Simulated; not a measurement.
### Bands by layer and vacuum level of the (110) face of fcc Rh (12-atom slab)

The cell holds 12 atoms: 12 Rh. Its edges and angles: a = 3.796 Å, b = 2.684 Å, c = 27.762 Å, α = 90.0°, β = 90.0°, γ = 90.0°. It derives from Rh. How the cell was made: stoichiometric; both faces alike.; then relaxed. Regions: L1, 1 atom (1 Rh); L2, 1 atom (1 Rh); L3, 1 atom (1 Rh); mid, 2 atoms (2 Rh); rest, 7 atoms (7 Rh). Vacuum lies along c.

```yaml
method: DFT, PBEsol, plane-wave PAW, default files, scalar-relativistic
program: unnamed code
settings_of_one_run: cutoff 420 eV, 10×14×1 k-mesh, Fermi-Dirac occupations, smearing width 0.05 eV, photon energies (21.2, 60, 150, 1486.7, 9251.7) eV, gaussian fwhm 0.3 eV, lorentzian fwhm at zero 0.05 eV, lorentzian slope 0.05 eV per eV, sample temperature 300 K, light unpolarised, analyser angle 54.7 deg from the beam (unpolarised) or the polarisation (linear), emission gaussian fwhm 0.5 eV, DOS method Gaussian, spectral half width 0.1 eV, supercell matrix ([1, 0, 0], [0, 1, 0], [0, 0, 1]), primitive lattice ([3.7957, 0.0, 0.0], [0.0, 2.683965, 0.0], [0.0, 0.0, 27.761809]) Å, paw
cost: 3 runs, 3.3 min in all on 4 threads of Arm Neoverse V2, shared host (the runs of this entry)
notes: The program’s warnings: bands taken in, gradients without spin orbit and xc potential rough in thin density.
work_function: 4.66 eV
rh_4d_centre_of_the_filled_part_above_minus_10_ev_from_the_plotted_curve_middle: -3.14 eV
rh_4d_centre_of_the_filled_part_above_minus_10_ev_from_the_plotted_curve_layer_1: -2.42 eV
rh_4d_centre_of_the_filled_part_above_minus_10_ev_from_the_plotted_curve_layer_3: -3.16 eV
```

The Fermi level of the (110) face of fcc Rh (12-atom slab) lies 4.66 eV below the vacuum. Only the strongest levels a point were stored, too few to count surface states.

[Logs are printed without paths, hosts, clocks, repeated set-up lines and the standing remarks that a program may print on its own settings, such as how far it seeks lower states.]

[Hosts, paths, dates, database ids (printed as entryN), source tags and the programs' standing remarks are cut or masked in the printed files.]

[Maps of the electrostatic potential energy from the program leave out the sawtooth potential of an applied field or a dipole correction, so their vacuum need not be flat; work functions include it.]
